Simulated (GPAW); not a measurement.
# CdTe: convergence and level of theory in optics, part 2 of 2

Settings are changed, step by step, from a base run on CdTe. The cell comes from an older database entry, whose edges can differ from later determinations, mostly by under a per cent.

GPAW 26.7.0; DFT, LDA, plane-wave PAW (GPAW data sets), scalar-relativistic, RPA, optical limit.

So far, electronic dielectric constant ε∞, mean over x, y and z (by symmetry where fewer were run): step 4 (dielectric function, RPA) 9.56.

The database entry behind the starting cell differs from later determinations by our own check (an axis about 1.1 % short against later determinations), so it need not match the best structure at ambient conditions.

## (7) A changed input

In this try the input is made faulty on purpose, to show what that does.

The input, df.py:

```python
from gpaw.response.df import DielectricFunction

df = DielectricFunction('full.gpw', frequencies={'type': 'nonlinear', 'domega0': 0.03, 'omega2': 8},
                        ecut=50,
                        eta=0.15,
                        nbands=42,
                        txt='df.txt')
for direction in ['w']:
    df.get_dielectric_function(xc='RPA', direction=direction, filename=f'df_{direction}.csv')
```

On the command line:

```sh
OMP_NUM_THREADS=1 python df.py
```

Numbers of over 12 decimals in the logs are rounded to 6 here.

The program printed:

```text
Using integrator: PointIntegrator
NonLinearFrequencyDescriptor(from 0.000 to 44.848 eV, 451 points)
Nonperiodic BCs:  [False False False]
Using integrator: PointIntegrator
NonLinearFrequencyDescriptor(from 0.000 to 44.848 eV, 451 points)
Nonperiodic BCs:  [False False False]

Calculating chi0 body with:
    Ground state adapter containing:
    Number of spins: 1
    Number of kpoints: 1728
    Number of irreducible kpoints: 72
    Number of completely occupied states: 9
    Number of partially occupied states: 9

    Linear response parametrization:
    q_c: [0.0, 0.0, 0.0]
    Number of frequency points: 451
    Planewave cutoff: 50.0
    Number of bands: 42
    Number of planewaves: 59
    Broadening (eta): 0.15

Integrating chi0 body.

Symmetries of q_c:
    Direct symmetries (Uq -> q): 24
    Indirect symmetries (TUq -> q): 24
In total 48 allowed symmetries.

72 groups of equivalent kpoints. 95.833333% reduction.

Integral kind: spectral function

Calculating chi0 optical extensions with:
    Ground state adapter containing:
    Number of spins: 1
    Number of kpoints: 1728
    Number of irreducible kpoints: 72
    Number of completely occupied states: 9
    Number of partially occupied states: 9

    Linear response parametrization:
    Number of frequency points: 451
    Planewave cutoff: 50.0
    Number of bands: 42
    Number of planewaves: 59
    Broadening (eta): 0.15
Integrating chi0 head and wings.

Symmetries of q_c:
    Direct symmetries (Uq -> q): 24
    Indirect symmetries (TUq -> q): 24
In total 48 allowed symmetries.

72 groups of equivalent kpoints. 95.833333% reduction.

Integral kind: spectral function wings

--- standard output ---
[traceback left out]
KeyError: 'w'
```

It took 14 s on 1 thread of Arm Neoverse V2, shared host; peak memory 0.3 GiB.

The run ended with an error.

The fault put into the input: a direction that is no axis.

The base run's input doesn't have this fault.

## (8) Fewer bands

The geometry of step 4 again, with the band count changed.

How many empty bands does the window need?

df.py: that of step 7 with these lines changed.

```diff
@@ -5,5 +5,5 @@
                         eta=0.15,
-                        nbands=42,
+                        nbands=20,
                         txt='df.txt')
-for direction in ['w']:
+for direction in ['x']:
     df.get_dielectric_function(xc='RPA', direction=direction, filename=f'df_{direction}.csv')
```

On the command line:

```sh
OMP_NUM_THREADS=1 python df.py
```

The program printed:

```text
Using integrator: PointIntegrator
NonLinearFrequencyDescriptor(from 0.000 to 27.644 eV, 380 points)
Nonperiodic BCs:  [False False False]
Using integrator: PointIntegrator
NonLinearFrequencyDescriptor(from 0.000 to 27.644 eV, 380 points)
Nonperiodic BCs:  [False False False]

Calculating chi0 body with:
    Ground state adapter containing:
    Number of spins: 1
    Number of kpoints: 1728
    Number of irreducible kpoints: 72
    Number of completely occupied states: 9
    Number of partially occupied states: 9

    Linear response parametrization:
    q_c: [0.0, 0.0, 0.0]
[...]
Calculating chi0 optical extensions with:
    Ground state adapter containing:
    Number of spins: 1
    Number of kpoints: 1728
    Number of irreducible kpoints: 72
    Number of completely occupied states: 9
    Number of partially occupied states: 9

    Linear response parametrization:
    Number of frequency points: 380
    Planewave cutoff: 50.0
    Number of bands: 20
    Number of planewaves: 59
    Broadening (eta): 0.15
Integrating chi0 head and wings.

Symmetries of q_c:
    Direct symmetries (Uq -> q): 24
    Indirect symmetries (TUq -> q): 24
In total 48 allowed symmetries.

72 groups of equivalent kpoints. 95.833333% reduction.

Integral kind: spectral function wings
```

Elapsed: 7.7 s, on 1 thread; peak memory 0.28 GiB.

This step gave:

| Property | Result |
| --- | --- |
| electronic dielectric constant ε∞, mean over x, y and z (by symmetry where fewer were run) | 9.475 |

The runs together. Im ε against photon energy; read off at these points:

| photon energy (eV) | base run | fewer bands |
| --- | --- | --- |
| 0.0 | 0 | 0 |
| 0.6 | 2.65 | 2.65 |
| 1.0 | 1.01 | 1.01 |
| 2.0 | 3.22 | 3.20 |
| 3.0 | 8.18 | 8.10 |
| 4.0 | 6.55 | 6.42 |
| 4.4 | 13.1 | 12.8 |
| 5.0 | 8.84 | 8.76 |
| 6.0 | 7.01 | 6.89 |
| 7.0 | 3.69 | 3.71 |
| 8.0 | 2.02 | 2.08 |
| 9.0 | 1.46 | 1.52 |
| 10.0 | 1.01 | 1.07 |
| 11.0 | 0.942 | 0.988 |
| 12.0 | 0.705 | - |
| 13.0 | 0.665 | - |
| 14.0 | 0.630 | - |
| 15.0 | 0.486 | - |
| 16.0 | 0.504 | - |
| 17.0 | 0.360 | - |
| 18.0 | 0.360 | - |
| 19.0 | 0.379 | - |
| 20.0 | 0.365 | - |
| 21.0 | 0.310 | - |
| 22.0 | 0.299 | - |
| 23.0 | 0.266 | - |
| 24.0 | 0.249 | - |
| 25.0 | 0.252 | - |
| 26.0 | 0.222 | - |
| 27.0 | 0.229 | - |
| 28.0 | 0.220 | - |
| 29.0 | 0.182 | - |

ε∞ goes from 9.56 to 9.47, at about the same cost with the bands' step included (this step alone took 7.7 s, against 15 s).

The most distinct maxima of the Im ε (base run) lie at 0.6, 3.0, 4.4 and 6.0 eV, the highest at 4.42 eV. 

## (9) The ladder

Missteps, static runs and runs along another axis are left out of this table.

Times include the step that made the bands; memory is that of the last step alone.

Times are for 1 thread of Arm Neoverse V2, shared host. Results by setting:

| no. | run | electronic dielectric constant ε∞, mean over x, y and z (by symmetry where fewer were run) | time | memory (GiB) |
| --- | --- | --- | --- | --- |
| 1 | dielectric function, RPA | 9.562 | 2.3 min | 0.3 |
| 2 | bootstrap kernel with scissors of 1 eV | 8.050 | 2.3 min | 0.3 |
| 3 | broadening, 0.5 eV | 8.931 | 2.3 min | 0.3 |
| 4 | fewer bands | 9.475 | 2.2 min | 0.28 |

## (10) What came out

- electronic dielectric constant ε∞, mean over x, y and z (by symmetry where fewer were run) (RPA): 9.56
- centre of weight of the strongest loss peak in the window, first axis: 14.1 eV

ε∞, missteps apart, moves most in “bootstrap kernel with scissors of 1 eV” (-16 %) and “broadening, 0.5 eV” (-7 %). It changes by under 1 % in “fewer bands”. On the mesh the gap is 0.61 eV and the least direct gap 0.61 eV. Across the runs of step 9 the electronic dielectric constant ε∞, mean over x, y and z (by symmetry where fewer were run) runs from 8.05 (bootstrap kernel with scissors of 1 eV) to 9.56 (dielectric function, RPA). In the base spectrum excitons and phonon-assisted transitions are missing; LDA gaps are as a rule too small, which pulls the onset down and ε∞ up. Long-range and bootstrap kernels model the attraction of electron and hole only roughly. Spin-orbit coupling is left out although heavy atoms are present. The curves end at 30 eV, about where the summed bands run out. In this version of GPAW the matrix elements of the optical limit are incomplete, which can lower ε − 1 by up to a tenth where first-row anions or d states rule, and shift it by more in d metals. In the base run the sum runs over mesh points 0.14 Å⁻¹ apart with no interpolation, so peaks are partly noise of the mesh; over so small a direct gap single mesh points weigh heavily, so ε∞, n and their changes from run to run can be far off.

[Machine, clock and banner lines and Python warnings are left out of the logs.]

[Logs are printed without paths, hosts, clocks, repeated set-up lines and the standing remarks that a program may print on its own settings, such as how far it seeks lower states.]

[Hosts, paths, dates, database ids (printed as entryN), source tags and the programs' standing remarks are cut or masked in the printed files.]
